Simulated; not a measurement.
# λ, α²F and ρ(T) of MnGe (P2_13)

Wanted: the electron–phonon coupling λ, α²F(ω) and the phonon-limited resistivity of MnGe (P2_13), on meshes from cheap to dear.

Method: DFT PBEsol, scalar-relativistic, plane waves, PAW; PAW set soft_1.

The experiments to compare with:

“Superconductivity and Magnetism in Noncentrosymmetric RhGe” (2015, arxiv:1509.08249) quotes from earlier work for MnGe (literature sample): Sommerfeld coefficient γ (electronic specific heat coefficient) 16 mJ/(mol K²).

## 1. Set-up

The structure is cubic, space group P2_13 (No. 198). The conventional cell has a = 4.725 Å, b = 4.725 Å, c = 4.725 Å, α = 90.00°, β = 90.00°, γ = 90.00°. Mn has 7 Ge at 2.41 to 2.65 Å nearest. Nearest to Ge lie 7 Mn at 2.41 to 2.65 Å. Farther neighbours are not listed.

## 2. Relaxation

The structure is brought to rest under this functional.

Input file input.yaml:

```yaml
crystal:
  lattice:
    - [4.72500306, 0.0, 0.0]
    - [0.0, 4.72500306, 0.0]
    - [0.0, 0.0, 4.72500306]
  atoms:
    - { symbol: Mn, position: [0.63711182, 0.13711182, 0.36288818], spin: 2.23 }
    - { symbol: Mn, position: [0.13711182, 0.36288818, 0.63711182], spin: 2.23 }
    - { symbol: Mn, position: [0.36288818, 0.63711182, 0.13711182], spin: 2.23 }
    - { symbol: Mn, position: [0.86288818, 0.86288818, 0.86288818], spin: 2.23 }
    - { symbol: Ge, position: [0.34236337, 0.84236337, 0.65763663] }
    - { symbol: Ge, position: [0.84236337, 0.65763663, 0.34236337] }
    - { symbol: Ge, position: [0.65763663, 0.34236337, 0.84236337] }
    - { symbol: Ge, position: [0.15763663, 0.15763663, 0.15763663] }
kpoints:
  mp_grid: { grid: [6, 6, 6] }
hamiltonian:
  xc: pbesol
  pseudopotentials: { kind: paw, paw: { folder: soft_1 }, xc_functional: pbe }
scf:
  occupations: { method: gaussian, width: 0.1 }
output:
  forces: true
  stress: true
  eigenvalues: true
  populations: true
magnetization:
  spin_polarized: true
relax:
  adjacent_minimum: "off"
  f_tol: 0.005
  max_steps: 80
  cell: { stress_tol: 0.05 }
```

Command:

```sh
$ dft run input.yaml --threads 8 --pin off --max-ram 20480MiB --backend cpu --events-out ev --progress --plain --runs-dir out
```

Numbers of over 12 decimals in the logs are rounded to 6 here.

The program printed:

```text
Engine: dft, aarch64-unknown-linux-gnu
Pseudopotentials: kind: paw
Pseudopotential: Mn, paw, valence charge 15, recommended cutoff 420 eV (normal), soft_1/Mn.paw
Pseudopotential: Ge, paw, valence charge 14, recommended cutoff 420 eV (normal), soft_1/Ge.paw
Functional definition: PBEsol
  exchange = pbesol_x
  correlation = pbesol_c
Crystal: 8 atoms, lattice volume = 105.489 Å³
Basis set: ecut = 420 eV, 2103 PW (Γ), exchange–correlation on 64×64×64 points (8 copies of the dense FFT grid, shifted against one another)
Bands: 75, of which v1, the nominal top of the filled ones, is band 58 counted from 1 (57 counted from 0)
Symmetry: 12 space group operations
Space group: P213 (ITA 198), of the structure as read, at distance tolerance 4.7e-5 Å
Magnetic group: BNS 198.9 (UNI 1511), of the structure as read, at distance tolerance 4.7e-5 Å
k-points: 24 of 216 (time reversal used)
Non-local potential: Mn, projectors of the file, l = 0: 3, l = 1: 2, l = 2: 3, l = 3: 1
Non-local potential: Ge, projectors of the file, l = 0: 2, l = 1: 2, l = 2: 3, l = 3: 1
PAW form: soft (Blöchl's): semilocal exchange-correlation on the pseudo side does not see the compensation charge
PAW frozen core: Mn, regenerated for the run's functional, and the local potential with it (the file was generated under x = pbe(κ = 0.804, μ = 0.219515), c = pbe(β = 0.066725))
PAW frozen core: Ge, regenerated for the run's functional, and the local potential with it (the file was generated under x = pbe(κ = 0.804, μ = 0.219515), c = pbe(β = 0.066725))
PAW one-centre angular grid: Mn, 590 points (default); XC on 64 Gauss nodes
PAW one-centre angular grid: Ge, 590 points (default); XC on 64 Gauss nodes
Initial density: superposition of atomic densities (chi_scale 0.1, normalization cell)
Starting moments: Σ|m| = 8.92 μB on 4 of 8 sites
Initial wavefunctions: pseudopotential atomic-orbital guess
Functional: x = pbesol(κ = 0.804, μ = 0.123457), c = pbesol(β = 0.046)
iter 1 solved again at ethr=2.67e-3 eV; its pass at ethr=3.10e-3 eV (dr2=3.10e0 eV) is discarded
SCF iter   1: F=—  HF=-32488.517515 eV  |F-HF|=—  |Δ(HF+E_count)|=         —  Δρ=3.30e-2 (↑3.30e-2 ↓3.11e-2)  dr2=3.12e0  dr2_m=7.55e-2  M=7.600 μB ∫|m|=8.656 μB  β_m=0.30  ethr=2.67e-3  ⟨swp⟩=1.7  Hψ=15371  notcnv=0
Mixer restart at iter 1: flushing history
preconditioner: auto → Kerker (q_TF=auto, 2.772 Å⁻¹)  [metal: Δε(μ)=0.033 eV  Ē_g=16.793 eV  σ=0.100 eV  W_gap=0.18  n_scr=32 (ndim 8)  ℏωp=33.1 eV  f_vac=0.000  D(μ)=4.65/eV (n_scr^D=32)]
spin=Collinear: Kerker preconditioning applied to the charge; magnetization (m = ρ↑ − ρ↓) channel mixes plain (no charge-response kernel on spin).
SCF iter   2: F=—  HF=-32487.293120 eV  |F-HF|=—  |Δ(HF+E_count)|=    1.22e0  Δρ=1.70e-2 (↑1.70e-2 ↓1.60e-2)  dr2=8.43e-1  dr2_m=5.90e-2  M=7.753 μB ∫|m|=8.887 μB  β_m=0.34  ethr=2.67e-3  ⟨swp⟩=2.0  Hψ=5012  notcnv=0
SCF iter   3: F=—  HF=-32488.422821 eV  |F-HF|=—  |Δ(HF+E_count)|=    1.13e0  Δρ=1.83e-2 (↑1.83e-2 ↓1.22e-2)  dr2=9.88e-1  dr2_m=4.19e-2  M=7.781 μB ∫|m|=8.974 μB  β_m=0.23  ethr=7.27e-4  ⟨swp⟩=2.0  Hψ=4618  notcnv=0  defer=351
SCF iter   4: F=—  HF=-32489.603986 eV  |F-HF|=—  |Δ(HF+E_count)|=    1.18e0  Δρ=1.17e-2 (↑1.17e-2 ↓9.06e-3)  dr2=5.53e-1  dr2_m=1.74e-2  M=7.750 μB ∫|m|=8.981 μB  β_m=0.48  ethr=7.27e-4  ⟨swp⟩=2.0  Hψ=4577  notcnv=0  defer=351
SCF iter   5: F=—  HF=-32490.442515 eV  |F-HF|=—  |Δ(HF+E_count)|=   8.39e-1  Δρ=4.29e-3 (↑4.29e-3 ↓3.65e-3)  dr2=4.89e-2  dr2_m=4.85e-4  M=7.699 μB ∫|m|=9.025 μB  β_m=0.79  ethr=4.77e-4  ⟨swp⟩=2.1  Hψ=5685  notcnv=0  defer=352
SCF iter   6: F=—  HF=-32490.414404 eV  |F-HF|=—  |Δ(HF+E_count)|=         —  Δρ=3.44e-3 (↑3.44e-3 ↓2.04e-3)  dr2=2.14e-2  dr2_m=5.34e-4  M=7.680 μB ∫|m|=9.026 μB  β_m=0.79  ethr=4.22e-5  ⟨swp⟩=2.0  Hψ=5040  notcnv=0  defer=352
Mixer restart at iter 6: flushing history
SCF iter   7: F=—  HF=-32490.424027 eV  |F-HF|=—  |Δ(HF+E_count)|=   9.62e-3  Δρ=2.02e-3 (↑2.02e-3 ↓8.09e-4)  dr2=1.19e-3  dr2_m=1.61e-3  M=7.733 μB ∫|m|=9.094 μB  β_m=0.70  ethr=1.85e-5  ⟨swp⟩=2.1  Hψ=6666  notcnv=0  defer=352
SCF iter   8: F=—  HF=-32490.421003 eV  |F-HF|=—  |Δ(HF+E_count)|=   3.02e-3  Δρ=8.20e-4 (↑7.44e-4 ↓8.20e-4)  dr2=2.47e-3  dr2_m=2.61e-6  M=7.711 μB ∫|m|=9.068 μB  β_m=0.78  ethr=1.02e-6  ⟨swp⟩=2.0  Hψ=6778  notcnv=0  defer=352
SCF iter   9: F=—  HF=-32490.421146 eV  |F-HF|=—  |Δ(HF+E_count)|=   1.43e-4  Δρ=4.67e-4 (↑4.67e-4 ↓1.23e-4)  dr2=1.31e-4  dr2_m=5.73e-5  M=7.726 μB ∫|m|=9.090 μB  β_m=0.75  ethr=1.02e-6  ⟨swp⟩=2.0  Hψ=6313  notcnv=0  defer=352
SCF iter  10: F=—  HF=-32490.421096 eV  |F-HF|=—  |Δ(HF+E_count)|=   4.99e-5  Δρ=3.37e-4 (↑3.37e-4 ↓7.81e-5)  dr2=1.06e-4  dr2_m=2.07e-5  M=7.727 μB ∫|m|=9.091 μB  β_m=0.74  ethr=1.13e-7  ⟨swp⟩=2.0  Hψ=5624  notcnv=0  defer=352
SCF iter  11: F=—  HF=-32490.421075 eV  |F-HF|=—  |Δ(HF+E_count)|=   2.13e-5  Δρ=1.09e-4 (↑1.09e-4 ↓2.20e-5)  dr2=1.28e-5  dr2_m=2.50e-6  M=7.725 μB ∫|m|=9.089 μB  β_m=0.87  ethr=9.10e-8  ⟨swp⟩=2.8  Hψ=6220  notcnv=0  defer=352
SCF iter  12: F=—  HF=-32490.421068 eV  |F-HF|=—  |Δ(HF+E_count)|=   6.88e-6  Δρ=4.87e-6 (↑4.87e-6 ↓3.65e-6)  dr2=4.25e-8  dr2_m=7.47e-9  M=7.725 μB ∫|m|=9.089 μB  β_m=0.93  ethr=1.10e-8  ⟨swp⟩=2.3  Hψ=4987  notcnv=0  defer=352
SCF iter  13: F=-32490.421068 eV  HF=-32490.421068 eV  |F-HF|=2.21e-9  |Δ(HF+E_count)|=   2.74e-8  Δρ=8.96e-7 (↑8.83e-7 ↓8.96e-7)  dr2=3.32e-9  dr2_m=8.38e-12  M=7.725 μB ∫|m|=9.089 μB  ethr=3.66e-11  ⟨swp⟩=6.4  Hψ=14147  notcnv=0
SCF 1 converged in 13 iterations: F = -32490.421068 eV  dr2 = 3.32e-9
  greatest PAW one-centre occupation: 1.000 electrons in one spin orbital (limit 2), on the Mn atom at site 2 (counted from 0), in its partial waves of l = 0
relax step   1: F+E_penalty+E_count = -32490.42106809 eV  Δ(F+E_penalty+E_count) = +0.000e0 eV  max|allowed force component| = 4.270e-2 eV/Å  Δτ_max = 0.0000 Å  P = -4.141 GPa  Ω = 105.489 Å³  (13 SCF iters, dr2 threshold 1.00e-7 eV, accepted)
Crystal: 8 atoms, lattice volume = 103.104 Å³
Basis set: ecut = 420 eV, 2007 PW (Γ), exchange–correlation on 64×64×64 points (8 copies of the dense FFT grid, shifted against one another)
Initial density: handed on by an earlier stage of this run
Starting moments: Σ|m| = 8.92 μB on 4 of 8 sites; this step starts from the density that it was given
Initial wavefunctions: those handed on with the density
iter 1 solved again at ethr=9.61e-6 eV; its pass at ethr=3.10e-3 eV (dr2=1.12e-2 eV) is discarded
[...]
relax step   3: F+E_penalty+E_count = -32490.46362350 eV  Δ(F+E_penalty+E_count) = -2.200e-3 eV  max|allowed force component| = 5.753e-3 eV/Å  Δτ_max = 0.0018 Å  P = +0.005 GPa  Ω = 102.585 Å³  energy of the carried Pulay correction = +3.650e-3 eV  (8 SCF iters, dr2 threshold 8.00e-7 eV, accepted)
[...]
relax step   4: F+E_penalty+E_count = -32490.46362941 eV  Δ(F+E_penalty+E_count) = -5.906e-6 eV  max|allowed force component| = 7.529e-4 eV/Å  Δτ_max = 0.0008 Å  P = +0.003 GPa  Ω = 102.594 Å³  energy of the carried Pulay correction = +3.638e-3 eV  (6 SCF iters, dr2 threshold 2.07e-9 eV, accepted)
Initial wavefunctions: pseudopotential atomic-orbital guess (no wavefunctions were taken with the density)
iter 1 solved again at ethr=3.33e-8 eV; its pass at ethr=3.10e-3 eV (dr2=3.86e-5 eV) is discarded
SCF iter   1: F=—  HF=-32490.460221 eV  |F-HF|=—  |Δ(HF+E_count)|=         —  Δρ=3.87e-5 (↑3.87e-5 ↓3.63e-5)  dr2=3.41e-6  dr2_m=3.33e-8  M=7.456 μB ∫|m|=8.701 μB  β_m=0.65  ethr=3.33e-8  ⟨swp⟩=3.7  Hψ=21549  notcnv=0
preconditioner: auto → Kerker (q_TF=auto, 2.453 Å⁻¹)  [metal: Δε(μ)=0.005 eV  Ē_g=17.238 eV  σ=0.100 eV  W_gap=0.03  n_scr=26 (ndim 8)  ℏωp=33.6 eV  f_vac=0.000  D(μ)=5.04/eV (n_scr^D=32)]
spin=Collinear: Kerker preconditioning applied to the charge; magnetization (m = ρ↑ − ρ↓) channel mixes plain (no charge-response kernel on spin).
SCF iter   2: F=—  HF=-32490.460227 eV  |F-HF|=—  |Δ(HF+E_count)|=   6.14e-6  Δρ=1.61e-5 (↑1.27e-5 ↓1.61e-5)  dr2=2.83e-7  dr2_m=2.12e-8  M=7.457 μB ∫|m|=8.701 μB  β_m=0.55  ethr=2.94e-9  ⟨swp⟩=2.0  Hψ=5466  notcnv=0
SCF iter   3: F=—  HF=-32490.460227 eV  |F-HF|=—  |Δ(HF+E_count)|=   4.50e-7  Δρ=4.73e-6 (↑4.23e-6 ↓4.73e-6)  dr2=1.32e-8  dr2_m=4.26e-10  M=7.456 μB ∫|m|=8.701 μB  β_m=0.57  ethr=2.44e-10  ⟨swp⟩=2.0  Hψ=6196  notcnv=0
SCF iter   4: F=—  HF=-32490.460228 eV  |F-HF|=—  |Δ(HF+E_count)|=   3.81e-7  Δρ=4.55e-6 (↑4.55e-6 ↓4.55e-6)  dr2=7.76e-8  dr2_m=7.39e-11  M=7.456 μB ∫|m|=8.701 μB  β_m=0.57  ethr=1.14e-11  ⟨swp⟩=2.0  Hψ=6223  notcnv=0
SCF iter   5: F=—  HF=-32490.460228 eV  |F-HF|=—  |Δ(HF+E_count)|=   3.78e-7  Δρ=5.09e-6 (↑2.76e-6 ↓5.09e-6)  dr2=3.89e-8  dr2_m=8.74e-9  M=7.456 μB ∫|m|=8.701 μB  β_m=0.78  ethr=1.14e-11  ⟨swp⟩=2.6  Hψ=6468  notcnv=0
SCF iter   6: F=—  HF=-32490.460228 eV  |F-HF|=—  |Δ(HF+E_count)|=   2.59e-8  Δρ=4.69e-6 (↑4.69e-6 ↓3.67e-6)  dr2=7.47e-8  dr2_m=3.13e-10  M=7.456 μB ∫|m|=8.701 μB  β_m=0.77  ethr=1.14e-11  ⟨swp⟩=2.0  Hψ=6213  notcnv=0
SCF iter   7: F=—  HF=-32490.460228 eV  |F-HF|=—  |Δ(HF+E_count)|=   1.71e-7  Δρ=3.27e-7 (↑3.27e-7 ↓3.21e-7)  dr2=4.19e-10  dr2_m=3.62e-12  M=7.456 μB ∫|m|=8.700 μB  β_m=0.80  ethr=1.14e-11  ⟨swp⟩=3.0  Hψ=7113  notcnv=0
SCF iter   8: F=—  HF=-32490.460228 eV  |F-HF|=—  |Δ(HF+E_count)|=   1.29e-9  Δρ=1.89e-7 (↑1.89e-7 ↓1.03e-7)  dr2=5.85e-11  dr2_m=1.05e-11  M=7.456 μB ∫|m|=8.700 μB  β_m=0.90  ethr=1.00e-12  ⟨swp⟩=3.0  Hψ=6535  notcnv=0
SCF iter   9: F=-32490.460228 eV  HF=-32490.460228 eV  |F-HF|=5.09e-11  |Δ(HF+E_count)|=  3.64e-12  Δρ=1.20e-7 (↑1.20e-7 ↓7.98e-8)  dr2=4.37e-11  dr2_m=4.33e-13  M=7.456 μB ∫|m|=8.700 μB  ethr=1.00e-12  ⟨swp⟩=2.1  Hψ=9453  notcnv=0
SCF 5 converged in 9 iterations: F = -32490.460228 eV  dr2 = 4.37e-11
relax step   5: F+E_penalty+E_count = -32490.46022845 eV  Δ(F+E_penalty+E_count) = +3.401e-3 eV  max|allowed force component| = 6.751e-4 eV/Å  Δτ_max = 0.0000 Å  P = +0.000 GPa  Ω = 102.594 Å³  stress off target by 9.83e-5 GPa  SCF on the basis re-selected at this cell (its energy is not comparable with the rows above)  (9 SCF iters)
basis re-selected at this cell: Δ(F+E_penalty+E_count) = +3.401e-3 eV, ΔP = -0.003 GPa vs the last step (what re-selecting the basis moved, of the pressure what is left beyond the Pulay correction that the steps carried, after the strain that the cell walked since its last selection, with what the two solves' SCF thresholds leave and, on support functions, any second-order correction that the steps lacked; it is no m [...]
SCF converged after 9 iterations
Magnetization: 7.4561 μB (61.7281 up, 54.2719 down)
Absolute magnetization: 8.6829 μB (∫|ρ↑−ρ↓|, with the PAW one-centre terms)
Spin contamination: 0.2067 ħ² per cell (⟨S²⟩ above its minimum at these occupations)
Per-site moments (μB) at R_I (Å): [(1.923063, 0.983978), (1.923063, 0.983978), (1.923063, 0.983978), (1.923063, 0.983978), (-0.080674, 0.983978), (-0.080674, 0.983978), (-0.080674, 0.983978), (-0.080674, 0.983978)]
Free energy (F): -32490.460228 eV
Harris-Foulkes:  -32490.460228 eV  (|F-HF|=5.09e-11)
Internal energy: -32490.435051 eV  (E = F + TS)
E sigma→0 (E₀):  -32490.447640 eV
Entropy (-TS):   -0.025178 eV (-3.147 meV/atom)
Fermi energy:    16.839746 eV
--- Per-component energies (eV) ---
  E_band       = -958.533171
  E_kinetic    = 1667.567454
  E_local      = -14463.309512  (includes V_loc(G=0)·N_el)
  E_nonlocal   = 2725.821992
  E_hartree    = 6261.014499
  E_xc         = -728.266493
  E_vxc        = -831.166716  (∫ρ·V_xc dr)
  E_paw        = -13089.435753  (= ΣΔE_a)
  E_vpaw       = -2579.475258  (= ΣTr[D̂ρ^β])
  E_aug_tail   = 0.000458  (compensation charges beyond the density's cutoff)
  E_ewald      = -14868.178049
  E_core_change = 4.350353  (= ΣΔE_core)
  E_smearing   = -0.025178  (= −TS)
  E_closure    = 0.000000  (closes the sum)
  Σ components = -32490.460228   (vs F -32490.460228, Δ=0.00e0)
--- Forces (eV/Å), atoms counted from 1 ---
  atom   1  Mn    -0.00067505    -0.00067505     0.00067505
  atom   2  Mn    -0.00067505     0.00067505    -0.00067505
  atom   3  Mn     0.00067505    -0.00067505    -0.00067505
  atom   4  Mn     0.00067505     0.00067505     0.00067505
  atom   5  Ge    -0.00020123    -0.00020123     0.00020123
  atom   6  Ge    -0.00020123     0.00020123    -0.00020123
  atom   7  Ge     0.00020123    -0.00020123    -0.00020123
  atom   8  Ge     0.00020123     0.00020123     0.00020123
  max |Σ_I F_I| component: 8.79e-17 eV/Å
--- Stress (GPa, compression-positive) ---
        0.000098      -0.000000      -0.000000
       -0.000000       0.000098      -0.000000
       -0.000000       0.000000       0.000098
  P = ⅓ Tr σ = 0.0001 GPa (0.001 kbar)
--- Band table (eV; the first three rows and the last of 48) ---
  k-point 0 ↑: bands = [... 54 lower, 14.8817, 16.1203, 16.1203, 16.1203, 16.1348, 16.1348, 16.8637, 16.8637, ... 13 higher]
  k-point 1 ↑: bands = [... 54 lower, 15.0545, 15.8890, 15.9216, 16.0852, 16.1529, 16.3729, 16.6831, 16.8048, ... 13 higher]
  k-point 2 ↑: bands = [... 54 lower, 15.0570, 15.5010, 15.8448, 15.9731, 16.2188, 16.3485, 16.5679, 16.6511, ... 13 higher]
  k-point 23 ↓: bands = [... 54 lower, 17.3460, 17.3460, 17.5759, 17.5759, 17.5759, 17.5759, 18.4223, 18.4223, ... 13 higher]
--- Relaxed structure (4 steps of the walk, 4 accepted, 1 SCFs on fresh bases) ---
  F+E_penalty+E_count = -32490.46022845 eV   max|allowed force component| = 6.751e-4 eV/Å   (the final SCF, on the basis selected at the relaxed cell)
  cell:  # Å, volume = 102.5942 Å³
    - [4.681384, 0, 0]
    - [0, 4.681384, 0]
    - [0, 0, 4.681384]
  atoms:
    - { symbol: Mn, position: [0.637434, 0.137434, 0.362566] }
    - { symbol: Mn, position: [0.137434, 0.362566, 0.637434] }
    - { symbol: Mn, position: [0.362566, 0.637434, 0.137434] }
    - { symbol: Mn, position: [0.862566, 0.862566, 0.862566] }
    - { symbol: Ge, position: [0.343245, 0.843245, 0.656755] }
    - { symbol: Ge, position: [0.843245, 0.656755, 0.343245] }
    - { symbol: Ge, position: [0.656755, 0.343245, 0.843245] }
    - { symbol: Ge, position: [0.156755, 0.156755, 0.156755] }
--- Löwdin populations: 8 sites ---
  site symbol       q [e]    m [muB]
     0     Mn     14.4615     2.0766
     1     Mn     14.4615     2.0766
     2     Mn     14.4615     2.0766
     3     Mn     14.4615     2.0766
     4     Ge     14.3483    -0.1997
     5     Ge     14.3483    -0.1997
     6     Ge     14.3483    -0.1997
     7     Ge     14.3483    -0.1997
  spilling = 0.006559 (of n_electrons = 116.000000)
```

Elapsed: 40 s, on 8 threads of Arm Neoverse V2, shared host; peak memory 0.8 GiB; 5 min of CPU time.

Step by step:

| step | energy less that of the first step (eV) | largest force component (eV/Å) | pressure (GPa) | volume (Å³) |
| --- | --- | --- | --- | --- |
| 1 | 0.0000 | 0.0427 | -4.14 | 105.49 |
| 2 | -0.0404 | 0.0258 | -0.81 | 103.10 |
| 3 | -0.0426 | 0.0058 | 0.00 | 102.58 |
| 4 | -0.0426 | 0.0008 | 0.00 | 102.59 |
| 5* | -0.0392 | 0.0007 | 0.00 | 102.59 |

Relaxation steps marked * repeat the geometry before them on a plane-wave basis chosen anew for their cell, so energy and pressure can jump there.

The run keeps the 12 symmetry operations that it works with, so distortions that break them were not tested.

| conventional cell, symmetrised | before | after | change |
| --- | --- | --- | --- |
| a (Å) | 4.725 | 4.681 | -0.9 % |
| b (Å) | 4.725 | 4.681 | -0.9 % |
| c (Å) | 4.725 | 4.681 | -0.9 % |
| volume (Å³/atom) | 13.19 | 12.82 | -2.7 % |

Numbers from this step:

| Property | Result |
| --- | --- |
| magnetization | 7.456 μB |
| absolute magnetization | 8.683 μB |
| site moments | 1.923, 1.923, 1.923, 1.923, -0.08067, -0.08067, -0.08067, -0.08067 μB |
| pressure | 9.83e-5 GPa |
| volume per atom | 12.82 Å³/atom |
| metallic on mesh | yes |
| gap on the k-mesh | 0 eV |

The largest force is now 6.8e-4 eV/Å and the largest stress component 9.8e-5 GPa.

## 3. Relaxing tightly for phonons

Residual forces and stress shift phonon frequencies, so the cell is relaxed again, with tight thresholds and the mesh and smearing of this input.

input.yaml, the sections that differ from step 2:

```yaml
crystal:
  lattice:
    - [4.6813839128, 0.0, 0.0]
    - [0.0, 4.6813839128, 0.0]
    - [0.0, 0.0, 4.6813839128]
  atoms:
    - { symbol: Mn, position: [0.6374336614, 0.1374336614, 0.3625663386], spin: 2.12 }
    - { symbol: Mn, position: [0.1374336614, 0.3625663386, 0.6374336614], spin: 2.12 }
    - { symbol: Mn, position: [0.3625663386, 0.6374336614, 0.1374336614], spin: 2.12 }
    - { symbol: Mn, position: [0.8625663386, 0.8625663386, 0.8625663386], spin: 2.12 }
    - { symbol: Ge, position: [0.34324451, 0.84324451, 0.65675549] }
    - { symbol: Ge, position: [0.84324451, 0.65675549, 0.34324451] }
    - { symbol: Ge, position: [0.65675549, 0.34324451, 0.84324451] }
    - { symbol: Ge, position: [0.15675549, 0.15675549, 0.15675549] }
scf:
  occupations: { method: gaussian, width: 0.15 }
relax:
  adjacent_minimum: "off"
  f_tol: 0.001
  max_steps: 60
  cell: { stress_tol: 0.01 }
# kpoints, hamiltonian, output, magnetization: as in step 2
```

The program printed:

```text
[the first part of the log is left out]
        0.000000      -0.000000       0.001296
  P = ⅓ Tr σ = 0.0013 GPa (0.013 kbar)
--- Band table (eV; the first three rows and the last of 48) ---
[...]
--- Relaxed structure (3 steps of the walk, 3 accepted, 1 SCFs on fresh bases) ---
[...]
cell:  # Å, volume = 102.3947 Å³
    - [4.678347, 0, 0]
    - [0, 4.678347, 0]
    - [0, 0, 4.678347]
  atoms:
    - { symbol: Mn, position: [0.637346, 0.137346, 0.362654] }
[...]
- { symbol: Ge, position: [0.843243, 0.656757, 0.343243] }
    - { symbol: Ge, position: [0.656757, 0.343243, 0.843243] }
    - { symbol: Ge, position: [0.156757, 0.156757, 0.156757] }
--- Löwdin populations: 8 sites ---
  site symbol       q [e]    m [muB]
     0     Mn     14.4652     2.0263
     1     Mn     14.4652     2.0263
     2     Mn     14.4652     2.0263
     3     Mn     14.4652     2.0263
     4     Ge     14.3445    -0.1959
     5     Ge     14.3445    -0.1959
     6     Ge     14.3445    -0.1959
     7     Ge     14.3445    -0.1959
  spilling = 0.006561 (of n_electrons = 116.000000)
```

The job ended after 33 s (8 threads; peak memory 0.79 GiB).

Little changed from the start: no atom moved by 0.005 Å and no cell edge by 0.1 %.

Numbers from this step:

```yaml
magnetization: 7.271 μB
absolute_magnetization: 8.476 μB
site_moments: 1.876, 1.876, 1.876, 1.876, -0.07898, -0.07898, -0.07898, -0.07898 μB
pressure: 0.001296 GPa
volume_per_atom: 12.80 Å³/atom
```

The largest force is now 2.6e-4 eV/Å and the largest stress component 0.0013 GPa, small enough for phonons.

(Part 1 of 4 ends here.)

[Logs are printed without paths, hosts, clocks, repeated set-up lines and the standing remarks that a program may print on its own settings, such as how far it seeks lower states.]

[Hosts, paths, dates, database ids (printed as entryN), source tags and the programs' standing remarks are cut or masked in the printed files.]
